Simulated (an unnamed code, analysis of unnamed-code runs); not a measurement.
## V_O in SiO2 (P3_221): charge-transition levels and formation energies

Aim: at which Fermi levels does V_O in SiO2 (P3_221) change its charge? The model is a cell of 72 host atoms with 1 O taken out.

Calculated with the unnamed code; place-levels on PBE runs: charge-transition levels and formation energies with image-charge correction and potential alignment at the atomic sites; PAW set soft_1.

**1. Starting point**

The cell holds 71 atoms: 24 Si and 47 O. Its edges and angles: a = 10.042 Å, b = 10.042 Å, c = 11.019 Å, α = 90.0°, β = 90.0°, γ = 120.0°. It derives from SiO2 (space group P3_221). Nearest the centre at fractional (0.293, 0.421, 0.436): Si10 at 1.63 Å, Si20 at 1.63 Å, O16 at 2.63 Å, O26 at 2.65 Å, O6 at 2.65 Å, O24 at 2.65 Å, O4 at 2.68 Å, O14 at 2.68 Å.

Coordinates:

```xyz
71
Lattice="10.0416 0.0000 0.0000 -5.0208 8.6963 0.0000 0.0000 0.0000 11.0185" Properties=species:S:1:pos:R:3 pbc="T T T"
Si   -1.1961    2.0718    1.8364
Si    1.3143    2.2764    0.0000
Si    2.3923    0.0000    3.6728
O    -1.0719    3.2356    2.9687
O     0.2442    1.8021    1.1323
O     1.4385    1.1125    4.3770
O     2.7546    2.5461    0.7042
O     3.3381    0.6895    2.5406
Si   -1.1961    2.0718    7.3457
Si    1.3143    2.2764    5.5093
Si    2.3923    0.0000    9.1821
O    -1.0719    3.2356    8.4779
O     0.8277    3.6586   10.3144
O     0.2442    1.8021    6.6415
O     1.4385    1.1125    9.8863
O     2.7546    2.5461    6.2134
O     3.3381    0.6895    8.0499
Si   -3.7066    6.4199    1.8364
Si   -1.1961    6.6245    0.0000
Si   -0.1181    4.3482    3.6728
O    -3.5823    7.5838    2.9687
O    -1.6827    8.0068    4.8051
O    -2.2662    6.1502    1.1323
O    -1.0719    5.4607    4.3770
O     0.2442    6.8943    0.7042
O     0.8277    5.0377    2.5406
Si   -3.7066    6.4199    7.3457
Si   -1.1961    6.6245    5.5093
Si   -0.1181    4.3482    9.1821
O    -3.5823    7.5838    8.4779
O    -1.6827    8.0068   10.3144
O    -2.2662    6.1502    6.6415
O    -1.0719    5.4607    9.8863
O     0.2442    6.8943    6.2134
O     0.8277    5.0377    8.0499
Si    3.8247    2.0718    1.8364
Si    6.3351    2.2764    0.0000
Si    7.4131    0.0000    3.6728
O     3.9489    3.2356    2.9687
O     5.8485    3.6586    4.8051
O     5.2650    1.8021    1.1323
O     6.4593    1.1125    4.3770
O     7.7754    2.5461    0.7042
O     8.3589    0.6895    2.5406
Si    3.8247    2.0718    7.3457
Si    6.3351    2.2764    5.5093
Si    7.4131    0.0000    9.1821
O     3.9489    3.2356    8.4779
O     5.8485    3.6586   10.3144
O     5.2650    1.8021    6.6415
O     6.4593    1.1125    9.8863
O     7.7754    2.5461    6.2134
O     8.3589    0.6895    8.0499
Si    1.3143    6.4199    1.8364
Si    3.8247    6.6245    0.0000
Si    4.9027    4.3482    3.6728
O     1.4385    7.5838    2.9687
O     3.3381    8.0068    4.8051
O     2.7546    6.1502    1.1323
O     3.9489    5.4607    4.3770
O     5.2650    6.8943    0.7042
O     5.8485    5.0377    2.5406
Si    1.3143    6.4199    7.3457
Si    3.8247    6.6245    5.5093
Si    4.9027    4.3482    9.1821
O     1.4385    7.5838    8.4779
O     3.3381    8.0068   10.3144
O     2.7546    6.1502    6.6415
O     3.9489    5.4607    9.8863
O     5.2650    6.8943    6.2134
O     5.8485    5.0377    8.0499
```

Known beforehand: the electronic dielectric constant, (2.49, 2.49, 2.52), and the static one, (4.63, 4.63, 4.85), from a response run on this crystal (DFPT, PBEsol) at that run's own cell.

The cell's shortest repeat is 10.0 Å.

**2. What was run first**

Levels follow from differences of total energies between charge states, each relaxed by itself.

Each atom starts 0.05 Å or so off its site in a random direction. Forces are taken at the zone centre alone. The cell holds 1 electron fewer than the neutral one, with a uniform background that keeps it neutral on the whole. The electron count is odd, so at least one spin is unpaired; this run locks the moment at 1 μB.

The sampling was tested on the host first: at the k-points planned (1x1x1 Gamma-centred) its energy lies 0.001 eV an atom from the dense-mesh value, under the bound of 0.02 eV set for this test; that bounds the host's error, not the defect's.

One of the inputs; charge, spin and start change from state to state.

File qp1_M1.relax_smeared/input.yaml:

```yaml
crystal:
  lattice:
    - [5.02081909, 0.0, 0.0]
    - [-2.51040954, 4.34815688, 0.0]
    - [0.0, 0.0, 5.50927426]
  atoms:
    - { symbol: Si, position: [0.0, 0.47647467, 0.33333333] }
    - { symbol: Si, position: [0.52352533, 0.52352533, 0.0] }
    - { symbol: Si, position: [0.47647467, 0.0, 0.66666667] }
    - { symbol: O, position: [0.15858011, 0.74413721, 0.53885049] }
    - { symbol: O, position: [0.5855571, 0.84141989, 0.87218382] }
    - { symbol: O, position: [0.25586279, 0.4144429, 0.20551716] }
    - { symbol: O, position: [0.4144429, 0.25586279, 0.79448284] }
    - { symbol: O, position: [0.84141989, 0.5855571, 0.12781618] }
    - { symbol: O, position: [0.74413721, 0.15858011, 0.46114951] }
  supercell: [2, 2, 2]
  defects: [{ vacancy: 4 }]
total_charge: 1
basis:
  ecutwfc: 420
  xc_grid: 2
hamiltonian:
  xc: pbe
  pseudopotentials: { kind: paw, paw: { folder: soft_1 } }
kpoints:
  mp_grid: { grid: [1, 1, 1] }
magnetization:
  spin_polarized: true
  initial_magnetization: 1
  spin_locking: { lock_magnetization: hard }
scf:
  occupations: { method: fermi_dirac, width: 0.01 }
  max_iter: 60
output:
  forces: true
  charged_corrections: { epsilon: [2.49, 2.49, 2.52], static_epsilon: [4.63, 4.63, 4.85] }
relax:
  f_tol: 0.01
  max_steps: 80
  random_displacement: { amplitude: 0.05, seed: 6569 }
checkpoint:
  write: "../qp1_M1.relax_smeared.run"
  compress: false
  write_wavefunctions: true
  write_every: 100000
```

The run is started by

```console
$ dft run input.yaml --threads 4 --pin off --max-ram 11304MiB --backend cpu --events-out ev --progress --plain --runs-dir out
```

The run of this state that the levels use, under PBE:

File qp1_M1.point/input.yaml:

```yaml
crystal:
  checkpoint: "../qp1_M1.relax_smeared.run"
  host: checkpoint
total_charge: 1
basis:
  ecutwfc: 420
  xc_grid: 2
hamiltonian:
  xc: pbe
  pseudopotentials: { kind: paw, paw: { folder: soft_1 } }
kpoints:
  mp_grid: { grid: [1, 1, 1] }
magnetization:
  spin_polarized: true
  initial_magnetization: 1
  spin_locking: { lock_magnetization: hard }
scf:
  occupations: { method: fermi_dirac, width: 0.01 }
  max_iter: 60
output:
  forces: true
  eigenvalues: true
  charged_corrections:
    epsilon: [2.49, 2.49, 2.52]
    static_epsilon: [4.63, 4.63, 4.85]
    defect_position: [0.292779, 0.42071, 0.436092]
  eigenstates: { localisation: true }
  populations: true
  efg: {}
checkpoint:
  read: "../qp1_M1.relax_smeared.run"
  write: "../qp1_M1.point.run"
  compress: false
  write_wavefunctions: false
  write_every: 100000
```

Relaxations under PBE at the zone centre alone; times on 4 threads of Arm Neoverse V1, shared host:

| charge | moment (μB) | occupations | outcome | steps | largest displacement against the far atoms (Å) | time |
| --- | --- | --- | --- | --- | --- | --- |
| 0 | 0 | fermi-dirac | converged | 9 | 0.56 | 46 s |
| +1 | 1 | fermi-dirac | converged | 10 | 0.41 | 1.8 min |
| +2 | 0 | fermi-dirac | converged | 22 | 1.46 | 2 min |

Single points under PBE at the zone centre alone; times on 4 threads of Arm Neoverse V1, shared host:

| charge | moment (μB) | occupations | outcome | time |
| --- | --- | --- | --- | --- |
| 0 | 0 | fermi-dirac | converged | 5.3 s |
| +1 | 1 | fermi-dirac | converged | 15 s |
| +2 | 0 | fermi-dirac | converged | 5.4 s |

Distances (Å) from the ideal centre to the nearest atoms after relaxation with PBE:

| charge | moment (μB) | 1. | 2. | 3. | 4. | 5. | 6. |
| --- | --- | --- | --- | --- | --- | --- | --- |
| 0 | 0 | Si 1.26 | Si 1.39 | O 2.19 | O 2.38 | O 2.44 | O 2.45 |
| +1 | 1 | Si 1.59 | Si 1.67 | O 2.32 | O 2.50 | O 2.50 | O 2.58 |
| +2 | 0 | Si 2.21 | O 2.47 | O 2.59 | O 2.91 | O 2.92 | O 2.95 |

**3. Levels against the band edges, PBE**

A charged cell interacts with its images and the background, and its potential has another zero than the host's. place-levels removes the first by a point-charge model, screened by the static dielectric constant since the ions have relaxed around the charge, and the second by comparing potentials at atoms far from the defect.

The host is a run of the defect-free crystal in the same cutoffs, grids and k-points, so that basis and sampling errors cancel in part in the differences. Its band edges come from a run of the primitive cell that searches the zone for them. The host is run in a cell of 18 atoms on a matching mesh. Chemical potentials are energies per atom of O (O2 molecule), run with the same functional and cutoff.

File levels.point.yaml:

```yaml
host:
  run: host.point.run
  levels_from: { run: edges.point.run }
states: [q0.point.run, qp1_M1.point.run, qp2.point.run]
geometry_from:
  q0.point.run: q0.relax_smeared.run
  qp1_M1.point.run: qp1_M1.relax_smeared.run
  qp2.point.run: qp2.relax_smeared.run
  host.point.run: host.relax.run
chemical_potentials:
  O:
    energy: -564.975157
    dataset: <sha256 of the dataset>
epsilon: [2.49, 2.49, 2.52]
static_epsilon: [4.63, 4.63, 4.85]
vertical:
  - { from: qp1_M1.point.run, to: qp1_M1.point_neutral.run }
  - { from: qp2.point.run, to: qp2.point_neutral.run }
```

The run is started by

```console
$ dft place-levels levels.point.yaml -- --threads 4 --pin off --max-ram 11304MiB
```

Numbers of over 12 decimals in the logs are rounded to 6 here.

Output:

```text
[... repeated set-up lines and file paths are left out, and long positions are rounded to six places ...]
(+2/+1) 2.388 eV above the valence edge, 3.297 eV under the conduction edge; not on the lower envelope
(+1/0) 0.408 eV above the valence edge, 5.276 eV under the conduction edge; not on the lower envelope
(+2/0) 1.398 eV above the valence edge, 4.286 eV under the conduction edge: charges between them are lowest nowhere
formation energy of charge +2: +2.383 eV with the Fermi level at the valence edge
formation energy of charge +1: +4.771 eV with the Fermi level at the valence edge
formation energy of charge 0: +5.179 eV with the Fermi level at the valence edge
vertical +1 to 0: no energy, since no alignment is typed
  the change from vertical[0].from (qp1_M1.point.run) to vertical[0].to (qp1_M1.point_neutral.run): by its potential at epsilon [2.49, 2.49, 2.52] it stands at 0.256 0.368 0.415, with an rms radius of about 1.6 Å (0.5 1.1 1.1 Å across the planes of the cell's [...]
vertical +2 to 0: no energy, since no alignment is typed
  the change from vertical[1].from (qp2.point.run) to vertical[1].to (qp2.point_neutral.run): by its potential at epsilon [2.49, 2.49, 2.52] it stands at 0.217 0.195 0.488, with an rms radius of about 4.2 Å (1.8 2.6 2.8 Å across the planes of the cell's [...]
  edges by pbe of host.levels_from (edges.point.run), its mesh sampled to repeats of 27.55 Å (the valence edge +0.013 eV and the conduction edge -0.000 eV from those of the host's own run), gap 5.684 eV; the host is sampled to repeats of 10.04 Å
  the defect's cells are sampled to repeats of 10.04 Å, like sampling
  charge +2: -42014.6504 eV with its correction of +0.967 eV, at epsilon [4.63, 4.63, 4.85], aligned at sites: -0.3977 eV, mean over 36 atomic sites at or beyond 5.02 Å from the defect at [0.2928, 0.4207, 0.4361], with +0.009136 for the charge's moments and [...]
  charge +1: -42010.2982 eV with its correction of +0.306 eV, at epsilon [4.63, 4.63, 4.85], aligned at sites: -0.1345 eV, mean over 36 atomic sites at or beyond 5.02 Å from the defect at [0.2928, 0.4207, 0.4361], with +0.001072 for the charge's moments and [...]
  charge 0: +0.000 eV for its dipole among its images, +0.000 omitted
  of states[2] (qp2.point.run): it parts from the run at its places by a charge that spreads by about 2.6 Å along one vector (1.5 Å or more is wide), by its potential at epsilon [2.49, 2.49, 2.52], taken for that of held ions (one typed too small widens it), [...]
  of states[1] (qp1_M1.point.run): its only k-point is the zone centre, where a defect's energies can be off by tenths of an eV or more: see "From the zone centre to a mesh" in the quickstart; [...]
  of states[0] (q0.point.run): its only k-point is the zone centre, where a defect's energies can be off by tenths of an eV or more: see "From the zone centre to a mesh" in the quickstart; [...]
  of vertical[0].from (qp1_M1.point.run): its only k-point is the zone centre, where a defect's energies can be off by tenths of an eV or more: see "From the zone centre to a mesh" in the quickstart; [...]
  of vertical[0].to (qp1_M1.point_neutral.run): its only k-point is the zone centre, where a defect's energies can be off by tenths of an eV or more: see "From the zone centre to a mesh" in the quickstart; [...]
  of vertical[1].from (qp2.point.run): its only k-point is the zone centre, where a defect's energies can be off by tenths of an eV or more: see "From the zone centre to a mesh" in the quickstart; [...]
  of vertical[1].to (qp2.point_neutral.run): its only k-point is the zone centre, where a defect's energies can be off by tenths of an eV or more: see "From the zone centre to a mesh" in the quickstart
```

The job ended after 0.33 s (4 threads of Arm Neoverse V1, shared host).

Levels between the charges placed, in eV above the valence top:

|  | gap (eV) | (+2/+1) | (+1/0) |
| --- | --- | --- | --- |
| PBE | 5.68 | 2.39 | 0.41 |

Corrections by state:

| charge | moment (μB) | image terms and alignment (eV) | band filling (eV) | ε used | over the lowest of its charge, as the program ranks them, band filling apart (eV) |
| --- | --- | --- | --- | --- | --- |
| +2 | 0.0 | 0.967 | - | principal values (4.63, 4.63, 4.85) | 0.000 |
| +1 | 1.0 | 0.306 | - | principal values (4.63, 4.63, 4.85) | 0.000 |
| 0 | 0.0 | 0.000 | - | - | 0.000 |

The charged structures listed were also run neutral, and place-levels reads from each pair, by the potential or the spins, how wide the charge is by which they differ; that can be the carrier of either run.

| charge | rms radius (Å) | spread where it is widest against the cell (Å) | wide from (Å) | reading |
| --- | --- | --- | --- | --- |
| +2 | 4.2 | 2.59 | 1.51 | wide |
| +1 | 1.6 | 1.09 | 1.51 | narrow |

The neutral runs of these pairs need not share the spin of the lowest neutral state, and very wide values only mean spread over the cell.

From the program's caveats on the states, each cut to its opening words:

- charge +2: it parts from the run at its places by a charge that spreads by about 2.6 Å along one vector (1.5 Å or more is wide), by its potential at epsilon [2.49, 2.49, [...]
- charge +2, +1 (1 μB), 0: its only k-point is the zone centre, where a defect's energies can be off by tenths of an eV or more
- charge +2: its alignment with the host at atomic sites is doubtful: a part of the defect, Si at [0.2023, 0.5816, 0.2531], stands 3.00 Å off the defect's place or the [...]
- charge +2: the far atoms show a dipole or second moment of the defect's charge, for which the correction takes or leaves out 0.55 eV: further moments aren't read, and the [...]
- charge +1 (1 μB): its displacements don't fall off away from the defect: farther atoms stand 0.039 Å off the host's places
- charge +1 (1 μB): flagged: stability check not made
- charge 0: its displacements don't fall off away from the defect: farther atoms stand 0.07 Å off the host's places

The host's formation energy from the elements is -2.776 eV per atom; it sets how far the chemical potentials can move.

Limit set by the element alone; other compounds of these elements are not counted. Chemical potentials from the elements' reference states: O 0.00 eV, Si -8.33 eV. Formation energy by charge state (O-rich; gap 5.68 eV):

| charge | at valence top (eV) | at conduction bottom (eV) | correction included (eV) |
| --- | --- | --- | --- |
| +2 | 2.38 | 13.75 | 0.97 |
| +1 | 4.77 | 10.46 | 0.31 |
| 0 | 5.18 | 5.18 | 0.00 |

```tsv
Fermi level (eV)	lowest formation energy (eV)
0.00	2.38
0.52	3.42
1.03	4.45
1.55	5.18
2.07	5.18
2.58	5.18
3.10	5.18
3.62	5.18
4.14	5.18
4.65	5.18
5.17	5.18
5.68	5.18
```

Limit set by the element alone; other compounds of these elements are not counted. Chemical potentials from the elements' reference states: Si 0.00 eV, O -4.16 eV. Formation energies (Si-rich), with the Fermi level at the valence top and at the conduction bottom (gap 5.68 eV):

| charge | at valence top (eV) | at conduction bottom (eV) | correction included (eV) |
| --- | --- | --- | --- |
| +2 | -1.78 | 9.59 | 0.97 |
| +1 | 0.61 | 6.29 | 0.31 |
| 0 | 1.02 | 1.02 | 0.00 |

(Fermi level (eV), lowest formation energy (eV)): (0.00, -1.78), (0.52, -0.75), (1.03, 0.28), (1.55, 1.02), (2.07, 1.02), (2.58, 1.02), (3.10, 1.02), (3.62, 1.02), (4.14, 1.02), (4.65, 1.02), (5.17, 1.02), (5.68, 1.02)

**4. Results**

```json
{
  "gap of the host": "5.68 eV (PBE)",
  "level (plus 2/plus 1)": "2.39 eV above the valence top, not a change between lowest states",
  "level (plus 1/0)": "0.41 eV above the valence top, not a change between lowest states",
  "level (plus 2/0)": "1.40 eV above the valence top",
  "lowest of the charges placed, just above the valence top (0.02 eV)": "+2",
  "lowest of the charges placed, just below the conduction bottom (0.02 eV)": "0",
  "lowest formation energy at mid-gap of the charges run, O-rich": "5.18 eV",
  "lowest formation energy at mid-gap of the charges run, Si-rich": "1.02 eV"
}
```

Of the charges placed (0, +1 and +2), the lowest changes at 1.40 eV (+2/0) above the valence top, in a gap of 5.68 eV. (+2/0) passes over charge +1, which lies 0.99 eV above the two there; a lower structure or spin state of it, if missed, would change that. Charges above +2 and below 0 were not placed, so these runs say nothing of levels that involve them. States placed: +2 at 0 μB; +1 at 1 μB; 0 at 0 μB. Other spin states or structures, where not listed, weren't placed. The program doubts the alignment of potentials for at least one state, a sign that the cell is small. Keep in mind: sampling at the zone centre alone can move energies of charged and open-shell states by tenths of an eV or more in cells of this size; PBE makes the gap too small and tends to spread out bound carriers; where a gas molecule sets a chemical potential or the host's formation energy, its binding is uncorrected.

[Logs are printed without paths, hosts, clocks, repeated set-up lines and the standing remarks that a program may print on its own settings, such as how far it seeks lower states.]

[Hosts, paths, dates, database ids (printed as entryN), source tags and the programs' standing remarks are cut or masked in the printed files.]

[Where a table of states has a column of steps, it counts the stored structures, which are thinned; the runs took as many ionic steps or more.]

[A defect's name tells the site on which it was built; relaxed atoms can leave that site.]

[For some hosts the program warned that the k-mesh of the response run may be too coarse for force constants and the static dielectric constant; such warnings are not shown here.]
